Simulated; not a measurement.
# TbIn3: spectral function in the small cell's zone, part 2 of 2

Wanted: the spectral function A(k,E) of TbIn3 along the parent's path. Spin–orbit coupling is left out of the bands unless a step names it.

DFT, LDA+U, plane-wave PAW, default files, scalar-relativistic (the session's first sound run).

So far: Starting point; Effective bands.

In doubt: a part-filled 4f shell, where there is one, can sit in one of many states, so energies may not be the lowest and differences between runs may mislead; derivatives with an open 4f shell can jump between states, which bears on forces and vibrations.

## (2) Effective bands (continued)

The DOS has structure finer than the step of the table below, so its rows give means over 1 eV, whole bins alone (the curve runs from -25.1 to 3.58 eV). Peaks (eV: height): total -23.6: 30, -21.7: 29.3, -14.4: 72.5, -8.9: 29.9; Tb 4f -8.9: 29.5, -7.9: 7.18, 1.6: 13.8, 1.8: 15.3; In 5p -21.7: 0.580, -1.5: 2.08, 0.7: 1.21, 3.1: 1.10; Tb 5d -1.4: 1.26, 2.6: 2.00; In 5s -7.6: 0.488, -5.2: 1.00, 0.7: 0.504, 3.0: 0.662.

* holds the states left over by the projection beside any projected weight of its own. DOS against E, zero at the Fermi level; means over each step; 7 of 9 lines; values in states/eV/cell:

```tsv
E (eV)	total	Tb 4f	In 5p	Tb 5d	In 5s	Tb 6s	Tb 6p*
-24	3.00	6.9e-5	0.0461	0.00208	0.00597	5.7e-4	0
-23	0	0	0	0	0	0	0
-22	3.00	0	0.0593	0.00259	0.00809	7.9e-4	0
-21	0	0	0	0	0	0	0
-20	0	0	0	0	0	0	0
-19	0	0	0	0	0	0	0
-18	0	0	0	0	0	0	0
-17	0	0	0	0	0	0	0
-16	0	0	0	0	0	0	0
-15	9.78	0.00273	0.0268	0.0227	0.0148	0.00621	0.00342
-14	20.2	0.00534	0.0391	0.0360	0.0100	0.00454	0.00751
-13	0	0	0	0	0	0	0
-12	0	0	0	0	0	0	0
-11	0	0	0	0	0	0	0
-10	2.8e-4	0	1.2e-5	0	1.5e-4	1.1e-4	6.1e-7
-9	6.30	5.96	0.0735	0.00701	0.153	0.0779	0.0264
-8	1.79	0.998	0.272	0.0567	0.366	0.0759	0.0145
-7	0.852	0.00591	0.303	0.146	0.350	0.0306	0.0116
-6	1.05	0.00518	0.371	0.151	0.444	0.0600	0.0140
-5	1.87	0.234	0.441	0.334	0.793	0.0270	0.0195
-4	1.70	0.757	0.276	0.227	0.407	0.0113	0.00877
-3	1.19	0.00797	0.591	0.255	0.251	0.0611	0.0119
-2	2.13	0.00615	1.36	0.533	0.137	0.0449	0.0300
-1	2.27	0.00907	1.17	0.934	0.0993	0.0168	0.0212
0	1.65	0.0330	0.725	0.567	0.267	0.0300	0.0157
1	3.03	1.08	0.871	0.690	0.299	0.0491	0.0280
2	7.81	4.81	0.930	1.50	0.339	0.161	0.0634
3	3.55	0.0480	0.964	1.70	0.552	0.152	0.121
```

Simulated valence spectra by photon energy, shown to 13 eV, since a deeper line would dwarf them at some energies; the 100 % can be that line's tail at the edge; this run's widths, added to any smearing of the DOS itself: Gaussian 0.1 eV, Lorentzian 0.2 eV plus 0.08 an eV of depth. Intensity against binding energy, zero at the Fermi level; values in % of the maximum within 13 eV:

```tsv
binding energy (eV)	21.2 eV	100 eV	1486.7 eV	5414.7 eV
-1.0	2.68	0.513	1.26	2.71
-0.5	5.38	0.622	1.61	3.87
0.0	36.6	1.51	4.90	16.9
0.5	64.4	1.72	6.80	23.5
1.0	84.7	1.88	8.19	27.8
1.5	94.6	2.18	9.64	34.3
2.0	55.3	2.01	7.32	26.3
2.5	35.7	2.16	6.29	21.7
3.0	30.7	2.82	6.78	22.2
3.5	24.7	4.60	8.14	22.0
4.0	26.1	12.3	15.7	28.8
4.5	31.6	22.4	26.1	39.8
5.0	31.0	9.00	14.2	37.2
5.5	25.1	5.69	10.8	33.5
6.0	18.6	5.35	9.61	26.2
6.5	16.8	6.67	10.6	23.9
7.0	16.5	10.5	14.4	26.2
7.5	16.4	21.5	25.2	33.3
8.0	17.1	40.2	43.0	42.9
8.5	20.8	69.5	70.9	57.6
9.0	24.0	92.2	92.7	69.0
9.5	10.0	37.6	41.4	35.8
10.0	4.51	16.5	22.3	24.2
10.5	2.58	9.82	17.6	22.8
11.0	1.71	7.38	17.6	25.6
11.5	-	6.74	20.7	31.9
12.0	-	7.33	27.2	43.3
12.5	-	9.42	39.8	64.2
```

Maxima picked by a test of local sharpness, so broad peaks and shoulders can be missing; peaks within 0.45 eV of a curve's cut are left out. Valence peaks, by row:

```tsv
photon energy (eV)	binding energy (eV)	height (% of the maximum within 13 eV)	main shell	its share (%)
21.2	8.85	26.31	Tb 4f	86.53
21.2	4.55	31.68	Tb 5d	70.19
21.2	1.35	100	Tb 5d	80.32
21.2	0.35	65.04	Tb 5d	84.14
100	14.4	65.72	In 4d	98.56
100	8.85	100	Tb 4f	98.75
100	4.4	24.52	Tb 4f	95.55
1487	23.45	18.19	Tb 5p	88.51
1487	21.8	20.16	Tb 5p	84.72
1487	14.4	322.8	In 4d	99.54
1487	8.85	100	Tb 4f	93.75
1487	4.4	27.94	Tb 4f	79.61
1487	1.4	9.803	Tb 5d	41.04
1487	0.25	7.376	Tb 5d	36.86
5415	23.45	119.6	Tb 5p	97.09
5415	21.85	128.4	Tb 5p	96.08
5415	14.4	520.3	In 4d	99.11
5415	8.85	74.05	Tb 4f	77.57
5415	4.45	40.06	In 5s	40.74
5415	2.9	22.36	In 5s	35.46
5415	1.45	34.61	In 5p	44.59
5415	0.25	26.93	In 5s	30.77
```

Sums over each group's atoms; left-over states aren't shared out by site. Site centres, by row:

```tsv
group	element	shell	occupied states	centre of occupied part (eV)	centre up to the window's top (eV)
Tb1	Tb	6s	0.4363	-5.826	-2.017
Tb1	Tb	5p	5.862	-22.68	-22.68
Tb1	Tb	5d	3.064	-2.873	0.09284
Tb1	Tb	4f	8.006	-8.159	-3.964
In2	In	5s	3.193	-5.281	-3.052
In2	In	5p	5.448	-3.584	-1.564
In2	In	4d	29.92	-14.39	-14.36
```

The spectra weight each projected shell by its atomic cross section (Dirac–Hartree–Slater) and angular factor, for unpolarised light with the analyser at 60° from the beam. Broadening, on top of any smearing of the DOS itself: a Gaussian of 0.1 eV and a Lorentzian of 0.2 eV plus 0.08 times the binding energy (full widths), Fermi edge at 77 K. Curves are cut 10 eV under the photon energy, above any shell that the free atom's threshold puts out of reach, or at the lower edge of the window: 11.2 eV at 21.2 eV, 25.1 eV at 100 eV, 25.1 eV at 1486.7 eV and 25.1 eV at 5414.7 eV. A star in tables and legends marks shells that hold the states left over by the projection (0.1 % of the filled ones), a stand-in for orbitals that the files don't project on. Dipole terms alone, which is rough above 3 keV; no background, satellites or final-state effects.

Share of each shell in the spectrum's area (%), by photon energy:

```tsv
shell	21.2 eV	100 eV	1486.7 eV	5414.7 eV
Tb 5p	0.0	3.1	8.0	28.8
Tb 5d	68.5	0.5	1.3	1.8
Tb 4f	12.2	54.4	18.0	5.5
In 5s	0.2	0.9	1.3	4.9
In 5p	18.9	0.4	1.0	2.6
In 4d	0.0	40.7	70.4	56.1
```

States with weight above 0.08 nearest the zero at Γ of the zone, within the window kept, -9.0 to 3.7 eV (levels that the program groups as degenerate share a row):

```tsv
E (eV)	weight, total	spin
1.42	0.44	down
1.61	0.26	down
1.74	0.21	up
1.82	0.27	down
1.86	0.41	up
1.86	0.51	down
2.44	0.20	down
2.44	0.39	down
3.40	0.12	up
3.50	0.12	up
```

States with weight above 0.08 nearest the zero at X of the zone, within the window kept, -9.0 to 3.7 eV (levels that the program groups as degenerate share a row):

```tsv
E (eV)	weight, total	spin
-1.52	0.92	up
-1.49	0.91	down
1.42	0.51	down
1.61	0.25	down
1.74	0.14	up
1.82	0.24	down
1.86	0.66	up
1.86	0.50	down
2.44	0.12	down
2.44	0.68	down
```

States with weight above 0.08 nearest the zero at U of the zone, within the window kept, -9.0 to 3.7 eV (levels that the program groups as degenerate share a row):

```tsv
E (eV)	weight, total	spin
-1.33	0.73	up
-1.22	0.65	up
-1.20	0.75	down
-0.99	0.68	down
-0.53	0.55	up
-0.48	0.53	down
0.24	0.09	up
1.14	0.10	up
1.31	0.15	down
1.53	0.26	down
```

States with weight above 0.08 nearest the zero at K of the zone, within the window kept, -9.0 to 3.7 eV (levels that the program groups as degenerate share a row):

```tsv
E (eV)	weight, total	spin
-1.33	0.73	up
-1.22	0.65	up
-1.20	0.75	down
-0.99	0.68	down
-0.53	0.55	up
-0.48	0.53	down
0.24	0.09	up
1.14	0.10	up
1.31	0.15	down
1.53	0.26	down
```

At this lattice the functional leaves a pressure of -3.4 GPa, which narrows the bands against the functional's own equilibrium. At the Fermi level the DOS is 1.80 states/eV a cell, and on the broadened curves In 5p holds 44 % of the total there.

## (3) With r²SCAN

This step: DFT, r2SCAN+U, plane-wave PAW, default files, scalar-relativistic.

The run is repeated with r²SCAN on the same cell, to see how much the levels hang on the functional.

The input, input.yaml:

```yaml
crystal:
  lattice:
    - [4.5896, 0.0, 0.0]
    - [0.0, 4.5896, 0.0]
    - [0.0, 0.0, 4.5896]
  atoms:
    - { symbol: Tb, position: [0.0, 0.0, 0.0], spin: 6.0 }
    - { symbol: In, position: [0.5, 0.5, 0.0] }
    - { symbol: In, position: [0.5, 0.0, 0.5] }
    - { symbol: In, position: [0.0, 0.5, 0.5] }
magnetization:
  spin_polarized: true
kpoints:
  mp_grid: { grid: [8, 8, 8] }
scf:
  occupations: { method: fermi_dirac, width: 0.05 }
  n_extra_bands: 10
hamiltonian:
  xc: r2scan
  pseudopotentials: { kind: paw }
  hubbard: [{ species: Tb, l: f, u_eff: 6 }]
output:
  forces: true
  stress: true
  eigenstates:
    kpoints:
      - [0.0, 0.0, 0.0]
      - [0.0, 0.08333333, 0.0]
      - [0.0, 0.16666667, 0.0]
      - [0.0, 0.25, 0.0]
      - [0.0, 0.33333333, 0.0]
      - [0.0, 0.41666667, 0.0]
      # [... 44 more points ...]
      - [0.16666667, 0.0, 0.0]
      - [0.08333333, 0.0, 0.0]
    e_range: [-9.0, 4.0]
    unfold: { supercell_matrix: [[-1, 1, 1], [1, -1, 1], [1, 1, -1]] }
```

The run is started by

```bash
$ dft run input.yaml --threads 4 --pin off --max-ram 10240MiB --backend cpu --events-out ev --progress --plain --runs-dir out
```

Numbers of over 12 decimals in the logs are rounded to 6 here.

The program printed:

```text
[...]
Crystal: 4 atoms, lattice volume = 96.677 Å³
Basis set: ecut = 500 eV, 2517 PW (Γ), exchange–correlation on 144×144×144 points (64 copies of the dense FFT grid, shifted against one another)
Bands: 39, of which v1, the nominal top of the filled ones, is band 29 counted from 1 (28 counted from 0)
Symmetry: 48 space group operations
[...]
k-points: 35 of 512
[...]
Starting moments: Σ|m| = 6 μB on 1 of 4 sites
[...]
SCF iter   1: F=—  HF=-26790.768192 eV  |F-HF|=—  |Δ(HF+E_count)|=         —  Δρ=2.63e-1 (↑1.14e-1 ↓2.63e-1)  dr2=1.90e1  dr2_τ=1.47e-1  dr2_m=3.11e1  M=7.479 μB ∫|m|=7.568 μB  β_m=1.00  ethr=3.10e-3  ⟨swp⟩=7.0  Hψ=11040  notcnv=0
[...]
SCF iter   8: F=—  HF=-26791.817525 eV  |F-HF|=—  |Δ(HF+E_count)|=   2.27e-1  Δρ=1.42e-2 (↑1.75e-3 ↓1.42e-2)  dr2=2.31e-1  dr2_τ=3.68e-4  dr2_m=4.36e-2  M=5.924 μB ∫|m|=6.242 μB  β_m=1.20  ethr=7.94e-5  ⟨swp⟩=2.1  Hψ=4814  notcnv=0  defer=106
[...]
spin-set hold released at iteration 8 (site moments contracting): the magnetisation degrees of freedom join the quasi-Newton model from the next iteration; the mixer history was flushed
SCF iter   9: F=—  HF=-26792.002649 eV  |F-HF|=—  |Δ(HF+E_count)|=   1.85e-1  Δρ=1.17e-2 (↑5.18e-3 ↓1.17e-2)  dr2=3.07e-2  dr2_τ=4.33e-4  dr2_m=6.17e-2  M=6.099 μB ∫|m|=6.382 μB  β_m=1.20  ethr=7.94e-5  ⟨swp⟩=2.9  Hψ=5626  notcnv=0  defer=106  κ⁻¹=1.0e0(r=1)
[...]
SCF iter  23: F=-26792.030887 eV  HF=-26792.030887 eV  |F-HF|=2.54e-9  |Δ(HF+E_count)|=   4.67e-8  Δρ=9.15e-7 (↑9.15e-7 ↓8.09e-7)  dr2=1.97e-9  dr2_τ=4.37e-11  dr2_m=1.17e-10  M=6.056 μB ∫|m|=6.338 μB  ethr=9.78e-11  ⟨swp⟩=4.2  Hψ=7909  notcnv=0
SCF 1 converged in 23 iterations: F = -26792.030887 eV  dr2 = 1.97e-9
[...]
Symmetry: 16 space group operations
k-points: 75 of 512
[...]
Starting moments: Σ|m| = 6 μB on 1 of 4 sites; this step starts from the density that it was given
SCF iter   1: F=—  HF=-26793.761078 eV  |F-HF|=—  |Δ(HF+E_count)|=         —  Δρ=1.26e-2 (↑4.21e-4 ↓1.26e-2)  dr2=2.94e-2  dr2_τ=3.45e-4  dr2_m=3.55e-2  M=6.130 μB ∫|m|=6.316 μB  ethr=1.72e-6  ⟨swp⟩=1.3  Hψ=43212  notcnv=0
[...]
SCF iter   6: F=-26794.227213 eV  HF=-26794.227213 eV  |F-HF|=2.66e-8  |Δ(HF+E_count)|=  3.27e-11  Δρ=4.29e-6 (↑4.29e-6 ↓2.35e-6)  dr2=3.17e-8  dr2_τ=1.44e-9  dr2_m=2.28e-9  M=6.161 μB ∫|m|=6.336 μB  ethr=5.49e-11  ⟨swp⟩=1.1  Hψ=20936  notcnv=0
SCF 2 converged in 6 iterations: F = -26794.227213 eV  dr2 = 3.17e-8
Symmetry: 12 space group operations
k-points: 65 of 512
SCF iter   1: F=—  HF=-26793.761000 eV  |F-HF|=—  |Δ(HF+E_count)|=         —  Δρ=2.81e-2 (↑3.87e-4 ↓2.81e-2)  dr2=2.17e-1  dr2_τ=1.37e-3  dr2_m=1.74e-1  M=6.124 μB ∫|m|=6.318 μB  ethr=1.72e-6  ⟨swp⟩=1.4  Hψ=37464  notcnv=0
[...]
SCF iter   6: F=-26794.018029 eV  HF=-26794.018029 eV  |F-HF|=1.41e-8  |Δ(HF+E_count)|=  6.91e-11  Δρ=1.92e-6 (↑1.92e-6 ↓1.49e-6)  dr2=7.87e-9  dr2_τ=1.94e-10  dr2_m=1.58e-9  M=6.162 μB ∫|m|=6.341 μB  ethr=1.35e-11  ⟨swp⟩=1.2  Hψ=19039  notcnv=0
SCF 3 converged in 6 iterations: F = -26794.018029 eV  dr2 = 7.87e-9
iter 1 solved again at ethr=1.33e-8 eV; its pass at ethr=3.10e-3 eV (dr2=7.71e-6 eV) is discarded
[...]
SCF iter   2: F=-26794.227213 eV  HF=-26794.227213 eV  |F-HF|=6.52e-9  |Δ(HF+E_count)|=  1.02e-10  Δρ=2.04e-6 (↑1.65e-6 ↓2.04e-6)  dr2=1.14e-8  dr2_τ=1.76e-10  dr2_m=1.52e-10  M=6.161 μB ∫|m|=6.336 μB  ethr=5.59e-11  ⟨swp⟩=7.2  Hψ=25429  notcnv=0
SCF 4 converged in 2 iterations: F = -26794.227213 eV  dr2 = 1.14e-8
Symmetry: 8 space group operations
k-points: 90 of 512
[...]
SCF iter   3: F=-26794.227213 eV  HF=-26794.227213 eV  |F-HF|=1.38e-10  |Δ(HF+E_count)|=   3.40e-6  Δρ=2.31e-7 (↑2.16e-7 ↓2.31e-7)  dr2=7.76e-11  dr2_τ=1.03e-11  dr2_m=1.79e-11  M=6.161 μB ∫|m|=6.336 μB  ethr=1.72e-10  ⟨swp⟩=1.6  Hψ=17062  notcnv=0
an SCF along what the orbitals of the run's state read of its open shells (or to have them read: on a GPU, or by another smearing), with 40 of the crystal's symmetry operations given up (90 k-points in place of 35), reached no lower state that the run goes on to. This is no proof of a minimum
Symmetry: 4 space group operations
k-points: 170 of 512
[...]
SCF iter   3: F=-26794.227213 eV  HF=-26794.227213 eV  |F-HF|=3.17e-9  |Δ(HF+E_count)|=   2.88e-6  Δρ=7.74e-7 (↑7.74e-7 ↓6.67e-7)  dr2=1.36e-9  dr2_τ=8.05e-12  dr2_m=4.39e-11  M=6.161 μB ∫|m|=6.336 μB  ethr=1.72e-10  ⟨swp⟩=2.0  Hψ=34683  notcnv=0
[...]
NSCF: frozen V_eff on 52 k-points
SCF converged after 2 iterations
Magnetization: 6.1609 μB (32.0804 up, 25.9196 down)
Absolute magnetization: 6.3350 μB (∫|ρ↑−ρ↓|, with the PAW one-centre terms)
[...]
Per-site moments (μB) at R_I (Å): [(6.150510, 1.338702), (-0.017712, 1.338702), (-0.014437, 1.338702), (-0.017712, 1.338702)]
Free energy (F): -26794.227213 eV
[...]
Internal energy: -26794.215009 eV  (E = F + TS)
E sigma→0 (E₀):  -26794.221111 eV
Entropy (-TS):   -0.012204 eV (-3.051 meV/atom)
Fermi energy:    12.847340 eV
[...]
--- Stress (GPa, compression-positive) ---
        1.077101       0.000000       0.000000
        0.000000       0.989764       0.000000
        0.000000       0.000000       1.077101
  P = ⅓ Tr σ = 1.0480 GPa (10.480 kbar)
--- Band table (eV; the first three rows and the last of 150) ---
  k-point 0 ↑: bands = [... 25 lower, 3.4046, 4.6340, 9.7695, 9.8180, 11.0896, 11.0896, 11.0969, 14.5994, ... 6 higher]
  k-point 1 ↑: bands = [... 25 lower, 3.4050, 4.6363, 8.9044, 9.8880, 11.0952, 11.1102, 11.7845, 14.4105, ... 6 higher]
  k-point 2 ↑: bands = [... 25 lower, 3.4670, 4.6418, 7.5457, 10.2092, 11.0849, 11.1210, 12.7269, 13.7890, ... 6 higher]
  k-point 74 ↓: bands = [... 25 lower, 10.3981, 10.3981, 15.4618, 15.5096, 15.5096, 15.5427, 16.5184, 16.5184, ... 6 higher]
Occupation matrices written to <dir>
```

The job ended after 3.6 min (4 threads of Intel Xeon Platinum 8559C (Emerald Rapids), shared host; peak memory 4.1 GiB).

Numbers from this step:

- free energy: -26794.2272 eV
- energy at zero smearing: -26794.2211 eV
- smearing term TS: 0.01220 eV
- Fermi energy: 12.85 eV
- magnetization: 6.161 μB
- absolute magnetization: 6.335 μB
- site moments: 6.151, -0.01771, -0.01444, -0.01771 μB
- pressure: 1.048 GPa

A(k,E), total, spin up over k along the path and E. Zero: Fermi level.

Values in eV⁻¹, 12 rows by 16 columns, each cell a mean:
```
0.10 0.12 0.26 0.55 0.78 0.56 0.44 0.57 0.19 0.23 0.51 0.42 0.52 0.21 0.22 0.38
0.35 0.28 0.39 0.53 0.20 0.30 0.68 0.24 0.29 0.28 0.28 0.26 0.27 0.72 0.33 0.50
0.15 0.26 0.54 0.27 0.23 0.26 0.21 0.09 0.16 0.15 0.16 0.02 0.02 0.27 0.76 0.42
0.02 0.05 0.21 0.03 0.31 0.40 0.05 0.12 0.04 0.04 0.14 0.01 0.02 0.22 0.24 0.06
0.03 0.04 0.10 0.27 0.58 0.64 0.36 0.10 0.03 0.05 0.14 0.08 0.03 0.27 0.39 0.16
0.07 0.12 0.10 0.58 0.78 0.33 0.02 0.06 0.07 0.04 0.05 0.28 0.36 0.79 1.02 0.81
0.04 0.01 0.02 0.40 0.06 0.25 0.03 0.02 0.03 0.04 0.05 0.39 0.60 0.25 0.10 0.47
0.01 0.00 0.10 0.21 0.15 0.08 0.17 0.01 0.03 0.03 0.05 0.11 0.14 0.19 0.01 0.06
0.01 0.01 0.22 0.03 0.10 0.19 0.08 0.05 0.00 0.00 0.04 0.30 0.44 0.02 0.02 0.02
0.00 0.02 0.24 0.01 0.01 0.09 0.27 0.02 0.00 0.00 0.02 0.31 0.09 0.02 0.02 0.01
0.01 0.14 0.22 0.01 0.01 0.02 0.34 0.08 0.01 0.01 0.21 0.13 0.03 0.07 0.04 0.01
0.21 0.56 0.24 0.21 0.21 0.23 0.27 0.60 0.21 0.21 0.59 0.22 0.21 0.23 0.23 0.21
```
Columns: k along the path (Å⁻¹) from 0 to 6.14 (not evenly spaced); rows upwards: E (eV) from -8.7 to 3.7.

Peaks of A(k,E) at the labelled points: for each region the eleven nearest the zero at most, each over 6 % of that point's highest, and the highest may be left out; weight and spread sum the levels within three half widths or 0.3 eV, so near peaks share levels. Peaks of the spectral function, the first 40 of 60 rows:

```tsv
point	weight on	E (eV)	A (1/eV)	weight near the peak	rms spread of levels (eV)
Γ	total	-8.22	0.775	0.244	0
Γ	total	-4.64	0.766	0.239	0
Γ	total	-3.02	0.301	0.127	0.066
Γ	total	-1.74	0.492	0.16	0.022
Γ	total	1.94	1.527	0.608	0.09
Γ	total	2.44	1.612	0.764	0.125
Γ	total	2.72	2.418	1.262	0.155
Γ	total	3.28	0.459	0.055	0
X	total	-8.22	0.8	0.251	0
X	total	-4.64	0.818	0.249	0
X	total	-3.06	2.705	1.29	0.079
X	total	-2.94	2.75	1.29	0.079
X	total	-1.74	5.938	1.947	0.021
X	total	1.76	1.934	0.788	0.091
X	total	1.92	1.401	0.788	0.091
X	total	2.44	2.334	0.834	0.114
X	total	2.78	3.422	1.38	0.095
X	total	3.28	1.449	0.315	0
U	total	-1.38	5.539	2.16	0.059
U	total	-1.08	2.855	1.448	0.139
U	total	-0.4	3.326	1.103	0.031
U	total	0.26	0.415	0.085	0
U	total	1.28	0.396	0.096	0
U	total	1.6	0.35	0.076	0
U	total	2.34	1.091	0.268	0
U	total	2.76	2.577	0.923	0.051
U	total	3.08	1.508	0.872	0.166
U	total	3.2	1.559	0.685	0.167
U	total	3.52	3.28	1.511	0.124
K	total	-1.38	5.539	2.16	0.059
K	total	-1.08	2.855	1.448	0.139
K	total	-0.4	3.326	1.103	0.031
K	total	0.26	0.415	0.085	0
K	total	1.28	0.396	0.096	0
K	total	1.6	0.35	0.076	0
K	total	2.34	1.091	0.268	0
K	total	2.76	2.577	0.923	0.051
K	total	3.08	1.508	0.872	0.166
K	total	3.2	1.559	0.685	0.167
K	total	3.52	3.28	1.511	0.124
```

Levels are drawn here with a half width of 0.1 eV, so heights of A(k,E) don't compare between steps with other widths.

## (4) Results

| Item | Value |
| --- | --- |
| least gap of the main run, on its meshes and path | under 0.05 eV or none |
| weight of the stored levels near the edges (6 eV each way at most) held by levels of under half a state | 76 %, in 23.8 levels a point |
| strongest listed peak within 13 eV of the zero, at 1486.7 eV | 8.8 eV binding, mostly Tb 4f |
| strongest listed peak within 13 eV of the zero, at 21.2 eV | 1.4 eV binding, mostly Tb 5d |
| Tb 4f centre of the filled part | -8.16 eV (8.0 states an atom) |

What this shows: In TbIn3, 6 % of the unfolded weight of the stored levels near the edges (6 eV each way at most) lies in levels of weight 0.8 or more, which follow one band of the small cell, and 76 % in levels under 0.5; close or degenerate levels can share a band's weight without a visible splitting, and the cell has no clear gap on its mesh. At 21.2 eV the valence spectrum has its highest listed peaks within 10.8 eV at 0.3 eV (Tb 5d), 1.4 eV (Tb 5d), 4.5 eV (Tb 5d) and 8.8 eV (Tb 4f). At 1486.7 eV the valence spectrum has its highest listed peaks within 13 eV at 4.4 eV (Tb 4f) and 8.8 eV (Tb 4f), and the deeper In 4d line at 14.4 eV is higher still (without the spin–orbit splitting that a measurement shows). The shell named is the one with most of the intensity, cross sections included, not always the one with most states there. The state is magnetic, reached from one typed start; no other magnetic start was tried. Band theory can't give the multiplets or the screened and unscreened peaks that open f shells show in photoemission, so the f part is a rough guide. Spin–orbit coupling is left out, which matters for the heavy atoms here. The small cell is a construct: the lattice that results if the sites told apart by the superstructure are taken as alike. No such crystal need exist. Point labels of the unfolded spectra are those of the small cell's ideal zone; band tables of other cells use their own zones, and a strained cell shifts the points a little. In an ordered cell, fractional weights come from the new period, which folds the small cell's bands onto each other and mixes them.

[Logs are printed without paths, hosts, clocks, repeated set-up lines and the standing remarks that a program may print on its own settings, such as how far it seeks lower states.]

[Hosts, paths, dates, database ids (printed as entryN), source tags and the programs' standing remarks are cut or masked in the printed files.]

[Maps of the electrostatic potential energy from the program leave out the sawtooth potential of an applied field or a dipole correction, so their vacuum need not be flat; work functions include it.]
